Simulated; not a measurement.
## SnS (Pnma): spin-orbit coupling beyond the local functionals

Wanted: gaps of SnS (Pnma) with and without spin-orbit coupling, with cost.

Main program and level: unnamed code; density functionals with and without spin-orbit coupling, plane waves, PAW.

**The experiments to reproduce.**

- Gap 1.05 eV: indirect optical gap; diffuse reflectance UV-Vis spectroscopy; ceramic (sintered textured pellet) (“Topotactic anion-exchange in thermoelectric nanostructured layered tin chalcogenides with reduced selenium content”, 2018, pmc:5939836).

- Gap 1.48 eV: direct optical gap for light polarized along armchair (y), Gamma-Y valley, Tauc plot; polarized reflection/transmission, direct Tauc plot; 300 K; bulk crystal (“Accessing valley degree of freedom in bulk Tin(II) sulfide at room temperature”, 2018, pmc:5899090).

- Gap 1.07 eV: experimental band gap of bulk SnS, quoted; ceramic (bulk SnS from earlier work) (quoted in “Enhanced Thermoelectric Performance of Tin(II) Sulfide Thin Films Prepared by Aerosol Assisted Chemical Vapor Deposition”, 2023, pmc:10131136).

- Gap 1.09 eV: fundamental indirect gap at room temperature; optical absorption; 300 K; bulk crystal (exfoliated Bridgman single crystal) (“Linear dichroism of the optical properties of SnS and SnSe van der Waals crystals”, 2024, arxiv:2409.17412).

- Gap 1.3 eV: optical gap for polarisation along zigzag (a) direction, approximate; spectroscopic ellipsometry; 300 K; bulk crystal (single crystal, temperature-gradient growth) (“Anisotropic Behavior of Excitons in Single Crystal alpha-SnS”, 2020, arxiv:2007.03449).

This is a selection; 5 further reports are not listed.

## (1) The structure

The structure is orthorhombic, space group Pnma (No. 62). Conventional cell: a = 11.200 Å, b = 3.987 Å, c = 4.334 Å, α = 90.00°, β = 90.00°, γ = 90.00°. Sn has 3 S at 2.63 to 2.67 Å nearest. Nearest to S lie 3 Sn at 2.63 to 2.67 Å. Farther neighbours and most contacts between anions are not listed.

As a file:

```cif
data_structure
_symmetry_space_group_name_H-M 'Pnma'
_symmetry_Int_Tables_number 62
_cell_length_a 11.2000
_cell_length_b 3.9870
_cell_length_c 4.3340
_cell_angle_alpha 90.000
_cell_angle_beta 90.000
_cell_angle_gamma 90.000
_cell_volume 193.53
loop_
_atom_site_label
_atom_site_type_symbol
_atom_site_symmetry_multiplicity
_atom_site_Wyckoff_symbol
_atom_site_fract_x
_atom_site_fract_y
_atom_site_fract_z
_atom_site_occupancy
Sn1 Sn 4 c 0.11940 0.25000 0.11980 1
S1 S 4 c 0.85080 0.25000 0.47930 1
```

The cell and positions come from the Crystallography Open Database and are kept as given unless a step says otherwise. The default PAW set here is soft_2. Its files were made with PBE.

## (2) HSE06, 2×4×4 mesh

This step: DFT, HSE06, plane waves, PAW.

input.yaml

```yaml
crystal:
  lattice:
    - [11.2, 0.0, 0.0]
    - [0.0, 3.987, 0.0]
    - [0.0, 0.0, 4.334]
  atoms:
    - { symbol: Sn, position: [0.1194, 0.25, 0.1198] }
    - { symbol: Sn, position: [0.3806, 0.75, 0.6198] }
    - { symbol: Sn, position: [0.6194, 0.25, 0.3802] }
    - { symbol: Sn, position: [0.8806, 0.75, 0.8802] }
    - { symbol: S, position: [0.8508, 0.25, 0.4793] }
    - { symbol: S, position: [0.6492, 0.75, 0.9793] }
    - { symbol: S, position: [0.3508, 0.25, 0.0207] }
    - { symbol: S, position: [0.1492, 0.75, 0.5207] }
kpoints:
  mp_grid: { grid: [2, 4, 4] }
  band_path:
    path:
      - [0.0, 0.0, 0.0]
      - [0.5, 0.0, 0.0]
      - [0.5, 0.5, 0.0]
      - [0.0, 0.5, 0.0]
      - [0.0, 0.0, 0.5]
      - [0.5, 0.0, 0.5]
      - [0.5, 0.5, 0.5]
      - [0.0, 0.5, 0.5]
      - [0.0, 0.0, 0.45]
      - [0.0, 0.3333333333, 0.0]
      - [0.0, 0.3, 0.0]
    npoints: 1
hamiltonian:
  xc: hse06
scf:
  occupations: { method: fixed }
  n_extra_bands: 6
output:
  eigenvalues: true
```

Run with:

```console
$ dft run input.yaml --threads 3 --pin off --max-ram 92160MiB --backend cuda --events-out ev --progress --plain --runs-dir out --devices 1 --max-vram 13GiB
```

Numbers of over 12 decimals in the logs are rounded to 6 here.

The log of the run:

```text
scf.n_extra_bands = 6 over 40 filled bands (N_el = 80.0): the run solves 46 bands
GPUs: using 1 of 1 available (devices: 1).
Engine: dft, x86_64-unknown-linux-gnu
Pseudopotentials: kind: paw
Pseudopotential: Sn, paw, valence charge 14, recommended cutoff 420 eV (normal), Sn.paw
Pseudopotential: S, paw, valence charge 6, recommended cutoff 420 eV (normal), S.paw
Functional definition: HSE06
  parameter a = 0.25
  parameter omega = 0.11/bohr
  exchange = pbe_x - a*pbe_x_sr(omega) + a*exact_x_sr(omega)
  correlation = pbe_c
davidson cushion auto → on  (no smearing: the cushion is to keep the highest requested band from converging to the state above it; pin scf.eigensolver.cushion to override)
device memory: the entry about to start is reckoned to put 2.5 GiB on a device that reports 33.3 GiB free (of which the cap on the GPU budget leaves the run 13.0 GiB)
GPU FFT provider: cuFFT
GPU libraries: cuBLAS 13.8.2, cuFFT 12.4.0, cuSOLVER 12.3.4
Crystal: 8 atoms, lattice volume = 193.532 Å³
Basis set: ecut = 420 eV, 3783 PW (Γ)
Bands: 46, of which v1, the nominal top of the filled ones, is band 40 counted from 1 (39 counted from 0)
Symmetry: 8 space group operations
Space group: Pnma (ITA 62), of the structure as read, at distance tolerance 5.8e-5 Å
k-points: 18 of 32
Non-local potential: Sn, projectors of the file, l = 0: 2, l = 1: 2, l = 2: 2, l = 3: 2
Non-local potential: S, projectors of the file, l = 0: 2, l = 1: 2, l = 2: 2
PAW form: soft (Blöchl's): semilocal exchange-correlation on the pseudo side does not see the compensation charge
PAW frozen core: Sn, regenerated for the run's functional, and the local potential with it (the file was generated under x = pbe(κ = 0.804, μ = 0.219515), c = pbe(β = 0.066725))
PAW frozen core: S, regenerated for the run's functional, and the local potential with it (the file was generated under x = pbe(κ = 0.804, μ = 0.219515), c = pbe(β = 0.066725))
PAW one-centre angular grid: Sn, 590 points (default); XC on 64 Gauss nodes
PAW one-centre angular grid: S, 110 points (default); XC on 64 Gauss nodes
Initial density: superposition of atomic densities (neutral atoms: chi_scale 0, normalization atom), corrected by the library's trained network
Initial wavefunctions: pseudopotential atomic-orbital guess
GPU buffer pool allocated for 60750 grid points (all kernels)
GPU transforms: local potential and band sums: pruned to the plane-wave sphere, on 75×27×30
Functional: x = pbe(κ = 0.804, μ = 0.219515), c = pbe(β = 0.066725), warm-up for x = pbe(κ = 0.804, μ = 0.219515) + 0.25 (exact − pbe) at short range (hse, ω = 0.207870 Å⁻¹), c = pbe(β = 0.066725); HSE06 as pw.x's `hse` composes it (authors' and Libxc's form: `xc: wpbeh`)
[...]
SCF iter   2: F=—  HF=-27727.031584 eV  |F-HF|=—  |Δ(HF+E_count)|=   1.64e-5  Δρ=2.90e-5  dr2=2.14e-6  ethr=5.66e-9  ⟨swp⟩=5.1  Hψ=3356  notcnv=0
iter 3 solved again at ethr=1.09e-10 eV; its pass at ethr=2.14e-9 eV (dr2=8.68e-8 eV) is discarded
SCF iter   3: F=—  HF=-27727.031584 eV  |F-HF|=—  |Δ(HF+E_count)|=   5.20e-7  Δρ=1.02e-5  dr2=2.14e-7  ethr=1.09e-10  ⟨swp⟩=3.9  Hψ=4550  notcnv=0
eigensolver tolerance schedule: the retry pair's looser diagonalisation over-reported the residual by 0.15 of it (diagonalisation noise at 0.16 of the residual, at the tolerance the schedule requests for it); recorded, not acted on — ethr = c·dr2/N_el stays at c = 1.0e-1
SCF iter   4: F=—  HF=-27727.031585 eV  |F-HF|=—  |Δ(HF+E_count)|=   8.47e-7  Δρ=4.38e-6  dr2=1.17e-7  ethr=9.44e-11  ⟨swp⟩=5.3  Hψ=3151  notcnv=0  defer=1
SCF iter   5: F=-27727.031585 eV  HF=-27727.031585 eV  |F-HF|=3.10e-8  |Δ(HF+E_count)|=   7.98e-9  Δρ=2.25e-6  dr2=8.07e-8  ethr=8.47e-11  ⟨swp⟩=4.0  Hψ=2701  notcnv=0
SCF 3 converged in 5 iterations: F = -27727.031585 eV  dr2 = 8.07e-8
hybrid outer 2: dexx = +5.200e-6 eV, tail = 3.06e-7 eV, Δε = 2.53e-3 eV (about 1.36e-4 eV left of the loop's levels)
the search or the solves at the SCF's close seem to have found levels that the self-consistency loop had missed (the run counts 1). By its estimate they hold under 1e-12 electrons; where the run keeps them, the occupations were computed again with them
device memory: the entry about to start is reckoned to put 1.0 GiB on a device that reports 49.1 GiB free (of which the cap on the GPU budget leaves the run 13.0 GiB)
NSCF: frozen V_eff on 11 k-points
hybrid SCF converged: 2 outer / 11 inner (+4 warm-up), last move |dexx| = 5.20e-6 eV, tail = 3.06e-7 eV
Stability not checked: this state was not tested for a lower state beside it, because the functional holds exact exchange (a hybrid, or Hartree-Fock), whose exchange loop this test does not read (fock_operator; see scf.lower_state_search)
Free energy (F): -27727.031583 eV
Frozen-core exchange: fock
Harris-Foulkes:  -27727.031583 eV  (|F-HF|=3.10e-8)
Internal energy: -27727.031583 eV  (E = F + TS)
E sigma→0 (E₀):  -27727.031583 eV
Fermi energy:    8.029883 eV
--- Per-component energies (eV) ---
  E_band       = -540.241159
  E_kinetic    = 1165.206666
  E_local      = -4292.121535  (includes V_loc(G=0)·N_el)
  E_nonlocal   = -20.644548
  E_hartree    = 2453.238264
  E_xc         = -1515.752928
  E_vxc        = -589.987792  (∫ρ·V_xc dr)
  E_exx        = -189.856992  (= α·E_x^exact, valence–valence)
  E_paw        = -19172.291962  (= ΣΔE_a)
  E_vpaw       = -1329.454916  (= ΣTr[D̂ρ^β])
  E_aug_tail   = 0.000005  (compensation charges beyond the density's cutoff)
  E_ewald      = -6155.470652
  E_core_change = 0.662098  (= ΣΔE_core)
  E_smearing   = -0.000000  (= −TS)
  E_closure    = -0.000000  (closes the sum)
  Σ components = -27727.031583   (vs F -27727.031583, Δ=-3.64e-12)
--- Band table (eV; the first three rows and the last of 18) ---
  k-point 0: bands = [... 36 lower, 5.7343, 6.6519, 6.9949, 7.3515, 9.4107, 11.4878, 11.5609, 11.6945, ... 2 higher]
  k-point 1: bands = [... 36 lower, 6.4186, 6.6869, 7.3596, 7.7070, 9.9264, 10.0062, 11.0615, 11.1997, ... 2 higher]
  k-point 2: bands = [... 36 lower, 6.9185, 6.9185, 8.0114, 8.0114, 9.9985, 9.9985, 10.4901, 10.4901, ... 2 higher]
  k-point 17: bands = [... 36 lower, 6.0616, 6.0616, 6.0616, 6.0616, 11.2141, 11.2141, 11.2141, 11.2141, ... 2 higher]
```

The job ended after 40 s (1 × NVIDIA H100 80GB HBM3 (shared by 6 runs) with 3 threads of AMD EPYC 7R13 (Zen 3), shared host; peak memory 1.5 GiB).

This step gave:

```
gap                     : 1.125 eV
valence top at          : k = (0.000, 0.000, 0.450)
conduction bottom at    : k = (0.000, 0.333, 0.000)
least direct gap        : 1.388 eV
exact-exchange fraction : 0.25
```

The gap is indirect, with the least direct gap 0.26 eV higher.

## (3) HSE06+SOC, 2×4×4 mesh

Spin-orbit coupling can split or shift the edges; a non-collinear run measures by how much.

This step: DFT, HSE06 with spin-orbit coupling, plane waves, PAW.

Edit input.yaml of step 2 so:

```diff
@@ -33,4 +33,7 @@
 scf:
-  occupations: { method: fixed }
-  n_extra_bands: 6
+  occupations: { method: fermi_dirac, width: 0.02 }
+  n_extra_bands: 12
+magnetization:
+  noncollinear: true
+  spin_orbit: true
 output:
```

The log of the run:

```text
[...]
GPUs: using 1 of 1 available (devices: 1).
[...]
non-collinear run that drives no moment, with spin-orbit: no starting moment large enough to seed its density (crystal.atoms[].spin), no starting occupations that ask for one, no magnetisation constraint and no magnetic field, so the semilocal B_xc is pinned to zero
[...]
GPU FFT provider: cuFFT
GPU libraries: cuBLAS 13.8.2, cuFFT 12.4.0, cuSOLVER 12.3.4
Crystal: 8 atoms, lattice volume = 193.532 Å³
Basis set: ecut = 420 eV, 3783 PW (Γ)
Bands: 92, of which v1, the nominal top of the filled ones, is band 80 counted from 1 (79 counted from 0)
Symmetry: 8 space group operations + 8 with time reversal
[...]
k-points: 18 of 32
Projection manifold: j_resolved (fully-relativistic pseudo-atomic orbitals)
[...]
GPU buffer pool allocated for 60750 grid points (all kernels)
[...]
SCF iter   1: F=—  HF=-27717.300525 eV  |F-HF|=—  |Δ(HF+E_count)|=         —  Δρ=2.39e-2  dr2=1.30e0  dr2_m=0.00e0 (ungated)  ethr=1.00e-1  |M|=0.00e0 ∫|m|=0.00e0 μB  |m|>n=0.0e0 m-floor=0.0e0 τ_xc=0.0e0  β_m=0.30  ⟨swp⟩=4.1  Hψ=5852  notcnv=0
[...]
SCF iter   6: F=-27717.240711 eV  HF=-27717.240733 eV  |F-HF|=2.18e-5  |Δ(HF+E_count)|=   8.13e-5  Δρ=1.70e-4  dr2=4.77e-5  dr2_m=0.00e0 (ungated)  ethr=4.86e-8  |M|=0.00e0 ∫|m|=0.00e0 μB  |m|>n=0.0e0 m-floor=0.0e0 τ_xc=0.0e0  ⟨swp⟩=5.1  Hψ=8257  notcnv=0  defer=4
eigensolver tolerance schedule calibrated: the retry pair's looser diagonalisation under-reported the residual by θ = 0.19 (0.14/decade); ethr = c·dr2/N_el runs at the constant in force after the calibration composes with the one it found (an armed cap, an earlier calibration), c = 5.1e-2
SCF 1 stopped early in 6 iterations: F = -27717.240711 eV  dr2 = 4.77e-5
[...]
GPU FFT provider: cuFFT
GPU libraries: cuBLAS 13.8.2, cuFFT 12.4.0, cuSOLVER 12.3.4
Projection manifold: j_resolved (fully-relativistic pseudo-atomic orbitals)
[...]
GPU buffer pool allocated for 60750 grid points (all kernels)
[...]
Frozen-core exchange: fock
SCF iter   1: F=—  HF=-27718.726945 eV  |F-HF|=—  |Δ(HF+E_count)|=         —  Δρ=5.05e-3  dr2=3.75e-2  dr2_m=0.00e0 (ungated)  ethr=5.96e-7  |M|=0.00e0 ∫|m|=0.00e0 μB  |m|>n=0.0e0 m-floor=0.0e0 τ_xc=0.0e0  β_m=0.30  ⟨swp⟩=10.3  Hψ=9634  notcnv=0
[...]
SCF iter   7: F=-27718.737487 eV  HF=-27718.737488 eV  |F-HF|=8.09e-7  |Δ(HF+E_count)|=   3.08e-5  Δρ=2.47e-5  dr2=6.65e-6  dr2_m=0.00e0 (ungated)  ethr=1.20e-8  |M|=0.00e0 ∫|m|=0.00e0 μB  |m|>n=0.0e0 m-floor=0.0e0 τ_xc=0.0e0  ⟨swp⟩=5.0  Hψ=5532  notcnv=0
SCF 2 stopped early in 7 iterations: F = -27718.737487 eV  dr2 = 6.65e-6
hybrid outer 1: dexx = +2.788e-2 eV, tail = 2.77e-4 eV
GPU FFT provider: cuFFT
GPU libraries: cuBLAS 13.8.2, cuFFT 12.4.0, cuSOLVER 12.3.4
Projection manifold: j_resolved (fully-relativistic pseudo-atomic orbitals)
GPU buffer pool allocated for 60750 grid points (all kernels)
[...]
Frozen-core exchange: fock
SCF iter   1: F=—  HF=-27718.736007 eV  |F-HF|=—  |Δ(HF+E_count)|=         —  Δρ=3.19e-5  dr2=3.00e-6  dr2_m=0.00e0 (ungated)  ethr=1.73e-6  |M|=0.00e0 ∫|m|=0.00e0 μB  |m|>n=0.0e0 m-floor=0.0e0 τ_xc=0.0e0  β_m=0.30  ⟨swp⟩=4.9  Hψ=3682  notcnv=0
[...]
SCF iter   5: F=-27718.736025 eV  HF=-27718.736025 eV  |F-HF|=7.29e-9  |Δ(HF+E_count)|=   3.04e-8  Δρ=5.59e-6  dr2=3.38e-8  dr2_m=0.00e0 (ungated)  ethr=1.70e-10  |M|=0.00e0 ∫|m|=0.00e0 μB  |m|>n=0.0e0 m-floor=0.0e0 τ_xc=0.0e0  ⟨swp⟩=5.8  Hψ=3726  notcnv=0  defer=33
SCF 3 converged in 5 iterations: F = -27718.736025 eV  dr2 = 3.38e-8
[...]
NSCF: frozen V_eff on 11 k-points
[...]
Magnetization: |M| = 0.0000 μB,  M = (+0.0000, +0.0000, +0.0000) μB
Absolute magnetization: 0.0000 μB (∫|m|)
  site 0: m = (+0.0000, +0.0000, +0.0000) μB, |m| = 0.0000 μB  (R = 1.08 Å)
  site 1: m = (+0.0000, +0.0000, +0.0000) μB, |m| = 0.0000 μB  (R = 1.08 Å)
  site 2: m = (+0.0000, +0.0000, +0.0000) μB, |m| = 0.0000 μB  (R = 1.08 Å)
  site 3: m = (+0.0000, +0.0000, +0.0000) μB, |m| = 0.0000 μB  (R = 1.08 Å)
  site 4: m = (+0.0000, +0.0000, +0.0000) μB, |m| = 0.0000 μB  (R = 1.08 Å)
  site 5: m = (+0.0000, +0.0000, +0.0000) μB, |m| = 0.0000 μB  (R = 1.08 Å)
  site 6: m = (+0.0000, +0.0000, +0.0000) μB, |m| = 0.0000 μB  (R = 1.08 Å)
  site 7: m = (+0.0000, +0.0000, +0.0000) μB, |m| = 0.0000 μB  (R = 1.08 Å)
Free energy (F): -27718.736023 eV
Frozen-core exchange: fock
[...]
Internal energy: -27718.736023 eV  (E = F + TS)
E sigma→0 (E₀):  -27718.736023 eV
Fermi energy:    8.716952 eV
[...]
--- Band table (eV; the first three rows and the last of 18) ---
  k-point 0: bands = [... 76 lower, 6.9935, 6.9935, 7.3512, 7.3512, 9.3846, 9.3846, 11.4746, 11.4746, ... 8 higher]
  k-point 1: bands = [... 76 lower, 7.3547, 7.3547, 7.7085, 7.7085, 9.8201, 9.8201, 10.0563, 10.0563, ... 8 higher]
  k-point 2: bands = [... 76 lower, 8.0094, 8.0094, 8.0094, 8.0094, 9.9479, 9.9479, 9.9479, 9.9479, ... 8 higher]
  k-point 17: bands = [... 76 lower, 6.0759, 6.0759, 6.0759, 6.0759, 11.1492, 11.1492, 11.1492, 11.1492, ... 8 higher]
```

The job ended after 2.8 min (1 × NVIDIA H100 80GB HBM3 (shared by 6 runs) with 3 threads; peak memory 2.6 GiB; 6.4 min of CPU time).

Numbers from this step:

```yaml
gap: 1.106 eV
valence_top_at: k = (0.000, 0.000, 0.450)
conduction_bottom_at: k = (0.000, 0.333, 0.000)
least_direct_gap: 1.365 eV
exact_exchange_fraction: 0.25
```

The gap stands −0.02 eV against HSE06.

## (4) Together

Times are wall times on 1 × NVIDIA H100 80GB HBM3 (shared by 6 runs) with 3 threads of AMD EPYC 7R13 (Zen 3), shared host, good to a factor of about two.

```
level  gap (eV)  with coupling (eV)  change (eV)  time  with coupling
HSE06      1.12                1.11        −0.02  40 s        2.8 min
```

## (5) Results

```
HSE06     : 1.12 eV
HSE06+SOC : 1.11 eV
```

**Reading.** Spin-orbit coupling changes the gap by −0.02 eV and the least direct gap by −0.02 eV. Against experiment, by HSE06+SOC: the gap of 1.11 eV lies +0.06 eV from the measured 1.05 eV (indirect, 2018); the direct gap of 1.36 eV lies −0.12 eV from the measured 1.48 eV (direct, 300 K, 2018); the gap of 1.11 eV lies +0.04 eV from the measured 1.07 eV (kind not stated, quoted 2023); the gap of 1.11 eV lies +0.02 eV from the measured 1.09 eV (indirect, 300 K, 2024); the direct gap of 1.36 eV lies +0.06 eV from the measured 1.3 eV (direct, 300 K, 2020). An exciton line or allowed optical edge lies below the quasiparticle gap by the binding energy; a forbidden edge can push the onset above it. The lattice is static and excitons are left out.

[Paths, hosts, dates, memory and timing lines, banners, echoed tables and standing remarks are left out of the program output.]

[Logs are printed without paths, hosts, clocks, repeated set-up lines and the standing remarks that a program may print on its own settings, such as how far it seeks lower states.]

[Runs of the session that timed out or met a known fault of the program may be left out.]

[Cells called generated may have been cut or substituted from an entry of the Crystallography Open Database or the Materials Project.]

[Hosts, paths, dates, database ids (printed as entryN), source tags and the programs' standing remarks are cut or masked in the printed files.]
